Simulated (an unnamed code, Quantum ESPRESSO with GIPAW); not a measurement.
# NaBH4: reducing one 23Na shielding tensor by hand

A GIPAW calculation (PBEsol, plane-wave PAW, Quantum ESPRESSO with GIPAW in a patched development version; no macroscopic shape term) gives this shielding tensor, in ppm and Cartesian axes, for one Na site of NaBH4 (atom 1; NaH12; site symmetry -4):

```
    550.31       -0.02        0.00
      0.02      550.31        0.00
      0.00        0.00      564.50
```

The cell is the P-42_1c form of a database entry, atoms relaxed, static and at 0 K.

**Task.** Find the isotropic shielding, the principal values, span and skew, and the reduced anisotropy and asymmetry.

1. The isotropic value is a third of the trace: (550.31 + 550.31 + 564.50) / 3 = 555.0 ppm.

2. Line positions depend to first order on the symmetric part alone, (σ + σᵀ)/2, which here differs from the tensor by rounding at most. Less the isotropic value it is

```
     -4.73        0.00        0.00
      0.00       -4.73        0.00
      0.00        0.00        9.46
```

3. For this traceless matrix D, let p = tr(D²)/6 = 22.37 and q = det(D)/2 = 105.8. With φ = arccos(q / p^(3/2)) / 3 = 0.00°, the eigenvalues are 2√p cos(φ + 120°·m): 9.5, -4.7 and -4.7. So σ11 = 550.3, σ22 = 550.3 and σ33 = 564.5 ppm.

4. Span Ω = σ33 − σ11 = 14.2 ppm. Skew κ = 3(σ_iso − σ22)/Ω = 1.00.

5. In the Haeberlen order, zz is the value farthest from σ_iso (564.5), yy the nearest (550.3). The reduced anisotropy is σ_zz − σ_iso = 9.5 ppm and η = (σ_yy − σ_xx)/(σ_zz − σ_iso) = 0.00. η = 0 and κ = ±1 follow from the axis through the site.

6. From the shielding alone, a static powder pattern of a rigid site is 14.2 ppm wide, with its peak 14.2 ppm from the most shielded edge; the quadrupolar coupling of this nucleus reshapes it and can swamp it.

Measured cost of this study's runs, whether or not they are used above (PBEsol, NaBH4, 12 atoms, k-mesh 4×4×3, cutoff 75 Ry), all on 4 MPI ranks of Intel Xeon Platinum 8488C (Sapphire Rapids), shared host:

| program | run | wall time |
| --- | --- | --- |
| Quantum ESPRESSO | SCF | 15 s |
| Quantum ESPRESSO's gipaw.x | NMR shieldings | 75 s |

Each time is that of one step. Some steps read the files of earlier runs, which need not all be listed here.

[Banner, clock, file and message-heading lines were taken out of the pw.x and gipaw.x logs.]

[Logs are printed without paths, hosts, clocks, repeated set-up lines and the standing remarks that a program may print on its own settings, such as how far it seeks lower states.]

[Hosts, paths, dates, database ids (printed as entryN), source tags and the programs' standing remarks are cut or masked in the printed files.]

[This study's Quantum ESPRESSO runs used a patched development version (8.0dev).]
